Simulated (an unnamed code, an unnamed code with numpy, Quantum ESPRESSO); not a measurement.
# TlCl: band edges in two programs, part 4 of 4

Aim: do two plane-wave programs agree on the gap, masses and deformation potentials of TlCl?

Quantum ESPRESSO 7.5 and the unnamed code; DFT LDA, scalar-relativistic, plane waves, PseudoDojo norm-conserving pseudopotentials.

So far, gap on the ground-state mesh (eV): step 2 (ground state, Quantum ESPRESSO) 1.73; step 9 (bands over the whole zone, the unnamed code, LDA PseudoDojo norm-conserving) 1.73.

## 10. Effective masses, the unnamed code

Input file input.yaml:

```yaml
crystal:
  lattice:
    - [0.0, 3.09690561, 3.09690561]
    - [3.09690561, 0.0, 3.09690561]
    - [3.09690561, 3.09690561, 0.0]
  atoms:
    - { symbol: Tl, position: [0.0, 0.0, 0.0] }
    - { symbol: Cl, position: [0.5, 0.5, 0.5] }
kpoints:
  mp_grid: { grid: [8, 8, 8] }
hamiltonian:
  xc: lda
  pseudopotentials: { kind: nc, accuracy: standard }
scf:
  occupations: { method: gaussian, width: 0.01 }
  n_extra_bands: 8
output:
  eigenvalues: true
  eigenstates:
    kpoints:
      - [0.0, 0.0, -0.5]
      - [0.0, 0.003943103, -0.496056897]
      - [0.003943103, 0.0, -0.496056897]
      - [0.003943103, 0.003943103, -0.5]
      - [0.002788195, 0.002788195, -0.494423611]
      - [-0.002788195, 0.002788195, -0.5]
      - [0.002788195, 0.005576389, -0.497211805]
      - [-0.002788195, 0.0, -0.497211805]
      [... 98 more points cut here ...]
basis:
  ecutwfc: 843.55
checkpoint:
  read: start.run
  write: ck
  compress: false
  write_wavefunctions: false
  write_every: 100000
```

The run is started by

```
$ dft run input.yaml --threads 4 --pin off --max-ram 9216MiB --backend cpu --events-out ev --progress --plain --runs-dir out
```

Output:

```text
[...]
Crystal: 2 atoms, lattice volume = 59.404 Å³
Basis set: ecut = 843.55 eV, 3287 PW (Γ)
Bands: 18, of which v1, the nominal top of the filled ones, is band 10 counted from 1 (9 counted from 0)
Symmetry: 48 space group operations
[...]
k-points: 29 of 512
[...]
--- Band table (eV; the first three rows and the last of 29) ---
  k-point 0: bands = [... 6 lower, 0.6568, 2.6667, 2.6667, 2.6667, 12.1062, 12.1062, 12.1062, 13.5421, ... 4 higher]
  k-point 1: bands = [... 6 lower, 0.3333, 2.7013, 2.7013, 3.0710, 10.7124, 11.4411, 11.4411, 13.4309, ... 4 higher]
  k-point 2: bands = [... 6 lower, -0.2129, 2.7890, 2.7890, 3.8601, 8.9125, 10.4340, 10.4340, 13.3813, ... 4 higher]
  k-point 28: bands = [... 6 lower, 0.3113, 1.5959, 1.5959, 3.9271, 9.1500, 9.8994, 9.8994, 14.6730, ... 4 higher]
[key lines of the parts left out:]
SCF converged after 2 iterations
Free energy (F): -2099.075057 eV
Fermi energy:    5.986519 eV
```

Run time: 2.5 s. Hardware: 4 threads of Arm Neoverse V2, shared host; peak memory 0.39 GiB.

This step gave:

* gap: 1.73 eV
* least direct gap at the extrema: 1.73 eV

Principal masses from central differences at 0.008 and 0.03 1/Å; none where several bands meet, where no mass tensor could be fitted or where the gap at the point is too small for a parabola. Band extrema:

```csv
band,point,k1,k2,k3,valleys in the zone,degeneracy,E - E_VBM (eV),direct gap there (eV),m1 (m_e),m2 (m_e),m3 (m_e),DOS mass of one valley (m_e),conductivity mass (m_e),non-parabolicity (1/eV)
conduction,L,0,0,-0.5,4,1,1.73,1.73,0.227,0.334,0.334,0.294,0.289,-
valence,L,0,0,-0.5,4,1,0,1.73,0.302,0.371,0.371,0.347,0.345,-
```

Cartesian directions of the cell. Directional masses, by row:

```csv
band,point,branch from the edge,offset from the edge (eV),m along 100 (m_e),m along 010 (m_e),m along 001 (m_e),m along 110 (m_e),m along 101 (m_e),m along 011 (m_e),m along 111 (m_e)
conduction,L,1,0,0.289,0.289,0.289,0.254,0.333,0.333,0.317
valence,L,1,0,0.345,0.345,0.345,0.322,0.371,0.371,0.362
```

The refined gap is 1.730 eV, within a few meV of the value on the ground-state mesh. Spin–orbit coupling is left out, and with these heavy atoms it can move the edges and change the masses.

## 11. Transport from the interpolated bands, the unnamed code

This step: DFT LDA, scalar-relativistic, plane waves, PseudoDojo norm-conserving pseudopotentials (unnamed code with numpy post-processing).

Numbers from this step:

```
electron density-of-states mass at 300 K : 0.757 m_e, all valleys; rough where light
gap used                                 : 1.73 eV
```

Mean of the diagonal. Table of Seebeck coefficient by n-type doping:

```csv
n-type doping (cm^-3),300 K (μV/K),600 K (μV/K),900 K (μV/K)
1.0e17,-655,-749,-805
1.0e18,-457,-551,-607
3.0e18,-364,-456,-512
1.0e19,-263,-354,-409
3.0e19,-178,-263,-317
1.0e20,-100,-170,-220
3.0e20,-53.2,-101,-142
1.0e21,-26.6,-53.2,-79.2
```

Mean of the diagonal. Seebeck coefficient against p-type doping:

```csv
p-type doping (cm^-3),300 K (μV/K),600 K (μV/K),900 K (μV/K)
1.0e17,679,774,835
1.0e18,481,576,638
3.0e18,387,482,543
1.0e19,286,379,440
3.0e19,198,287,347
1.0e20,116,193,249
3.0e20,64,121,170
1.0e21,34.1,69.8,106
```

Settings: bands on 18×18×18 points, 1247 star functions (5 a point), sums on 108×108×108; no shift of the gap.

The thermal density-of-states mass of electrons, 0.76 mₑ, agrees with 0.74 mₑ from the curvature and the valley count.

## 12. Deformation potentials, the unnamed code

This step gave:

| Item | Value |
| --- | --- |
| bulk modulus | 29.5 GPa |
| conduction volume potential | -0.041 eV, from the electrostatic potential at the nuclei |
| valence volume potential | -4.367 eV, from the electrostatic potential at the nuclei |
| C11 | 66.7 GPa |
| C12 | 10.9 GPa |
| Ξu of the L valleys | 3.937 eV, Herring-Vogt Xi_u of that conduction valley |
| volume deformation potential of the gap | 4.326 eV, dE_gap/dlnV |
| pressure coefficient of the gap | -146.6 meV/GPa |

Central differences at +-0.005; hydro per unit volume strain; trig: xy = yz = xz; mean over a degenerate set; potential at the nuclei: smooth potential under a Gaussian of 0.2 Å, mean over atoms; neither reference gives absolute potentials. Deformation, by row:

```csv
strain,band,point,kx (Å⁻¹),ky (Å⁻¹),kz (Å⁻¹),"dE/d(strain), from the electrostatic potential at the nuclei (eV)",the same from the deepest semicore band (eV),lowest branch less the mean (eV),highest branch less the mean (eV)
hydro,conduction,L,-0.507,0.507,-0.507,-0.041,-,-,-
hydro,valence,L,-0.507,0.507,-0.507,-4.367,-,-,-
zz,conduction,L,-0.507,0.507,-0.507,-0.048,-,-,-
zz,valence,L,-0.507,0.507,-0.507,-4.375,-,-,-
trig,conduction,L,-0.507,0.507,-0.507,-2.628,-,-,-
trig,conduction,L,-0.507,-0.507,-0.507,7.871,-,-,-
trig,valence,L,-0.507,0.507,-0.507,-1.437,-,-,-
trig,valence,L,-0.507,-0.507,-0.507,4.304,-,-,-
```

One per cent more volume, by uniform scaling, moves the gap of 1.73 eV by +43 meV.

## 13. Zone-centre phonons and dielectric response, the unnamed code

The force constants come from the linear response of the density to a displacement.

This step: DFT LDA, scalar-relativistic, plane waves, PseudoDojo norm-conserving pseudopotentials (unnamed code).

input.yaml, the sections that differ from step 10:

```yaml
scf:
  occupations: { method: fixed }
output:
  eigenvalues: true
phonons:
  method: dfpt
  dielectric: true
  rigid_motions: translations
# crystal, kpoints, hamiltonian, basis: as in step 10
# checkpoint: removed
```

Output:

```text
[...]
Crystal: 2 atoms, lattice volume = 59.404 Å³
Basis set: ecut = 843.55 eV, 3287 PW (Γ), exchange–correlation on 90×90×90 points (8 copies of the dense FFT grid, shifted against one another)
Bands: 14, of which v1, the nominal top of the filled ones, is band 10 counted from 1 (9 counted from 0)
Symmetry: 48 space group operations
[...]
optical modes at Γ + LO–TO along q̂ = [1.0000, 0.0000, 0.0000]:
      ω (cm⁻¹)  modes    IR ((D/Å)²/amu)
[...]
optical modes at Γ + LO–TO along q̂ = [0.0000, 1.0000, 0.0000]:
      ω (cm⁻¹)  modes    IR ((D/Å)²/amu)
         90.64      2             5.6124
        166.67      1             2.8062
  optical modes at Γ + LO–TO along q̂ = [0.0000, 0.0000, 1.0000]:
      ω (cm⁻¹)  modes    IR ((D/Å)²/amu)
         90.64      2             5.6124
        166.67      1             2.8062
[key lines of the parts left out:]
SCF converged after 9 iterations
Free energy (F): -2099.075057 eV
Fermi energy:    5.121508 eV
```

Wall time 20 s (4 threads); peak memory 0.75 GiB.

This step gave:

| Quantity | Value |
| --- | --- |
| VBM k | 0, 0, -0.5 |
| CBM k | 0, 0, -0.5 |
| Γ frequencies | 0, 0, 0, 90.64, 90.64, 90.64 cm⁻¹ (negative: imaginary), no LO-TO term |
| point group | m-3m |

ε∞:

```
5.15 0.00 0.00
0.00 5.15 0.00
0.00 0.00 5.15
```

ε₀ (ions relaxed, fixed cell):

```
17.41  0.00  0.00
 0.00 17.41  0.00
 0.00  0.00 17.41
```

Born charge (rows field, columns displacement) (e), principal values of the symmetric part by kind of site:

```csv
atom,atoms with these values,low,middle,high,mean
Tl1,1,1.92,1.92,1.92,1.92
Cl2,1,-1.92,-1.92,-1.92,-1.92
```

In full for Tl1:

```
1.92 0.00 0.00
0.00 1.92 0.00
0.00 0.00 1.92
```

The ions raise the dielectric constant from 5.15 to 17.4, as means over the axes. At Γ itself the modes leave out the LO-TO term; with it the longitudinal polar modes lie above their transverse partners.

## 14. Outcome

| Property | Result |
| --- | --- |
| gap | 1.73 (Quantum ESPRESSO), 1.73 (unnamed code) eV |
| electron conductivity mass | 0.289 (Quantum ESPRESSO), 0.289 (unnamed code) mₑ |
| Seebeck, n-type 1e19 cm⁻³, 300 K | -263 (Quantum ESPRESSO), -263 (unnamed code) µV/K |
| Seebeck, p-type 1e19 cm⁻³, 300 K | 286 (Quantum ESPRESSO), 286 (unnamed code) µV/K |
| volume deformation potential of the gap | 4.33 (Quantum ESPRESSO), 4.33 (unnamed code) eV |
| pressure coefficient of the gap | -146 (Quantum ESPRESSO), -147 (unnamed code) meV/GPa |
| bulk modulus | 29.6 (Quantum ESPRESSO), 29.5 (unnamed code) GPa |
| C44 | 2.8 (Quantum ESPRESSO), 2.8 (unnamed code) GPa |
| ε∞ | 5.28 (Quantum ESPRESSO), 5.15 (unnamed code) |
| static dielectric constant | 17.5 (Quantum ESPRESSO), 17.4 (unnamed code) |

**Reading.** The gaps differ by 0 meV. Among the quantities of the table that exceed 0.2 in their units, and the masses, the largest relative difference is in the ε∞ (2.5 %), and the median over these 10 is 0.0 %. Both programs use PseudoDojo norm-conserving potentials at the same cutoff, so what differs comes mostly from numerical settings: meshes, grids and thresholds, strain sizes, and the steps for the masses, which are longer in Quantum ESPRESSO away from Γ. The dielectric responses stand on different k-meshes in the two programs, which bears on ε∞ and the Born charges. Potentials of a single edge depend on each program's reference level, so only differences of edges are ranked here. The runs shown took (CPU time) 1.7 min in the unnamed code, on shared hosts. The structure was relaxed in Quantum ESPRESSO beforehand. The strained runs behind the potentials are not shown. Semilocal functionals usually give gaps that are too small, and light masses that are too light along with them. Spin–orbit coupling is left out, which can shift and split bands of the heavier elements.

[Launcher and loader lines and one remark on files are left out of these logs.]

[Logs are printed without paths, hosts, clocks, repeated set-up lines and the standing remarks that a program may print on its own settings, such as how far it seeks lower states.]

[Hosts, paths, dates, database ids (printed as entryN), source tags and the programs' standing remarks are cut or masked in the printed files.]
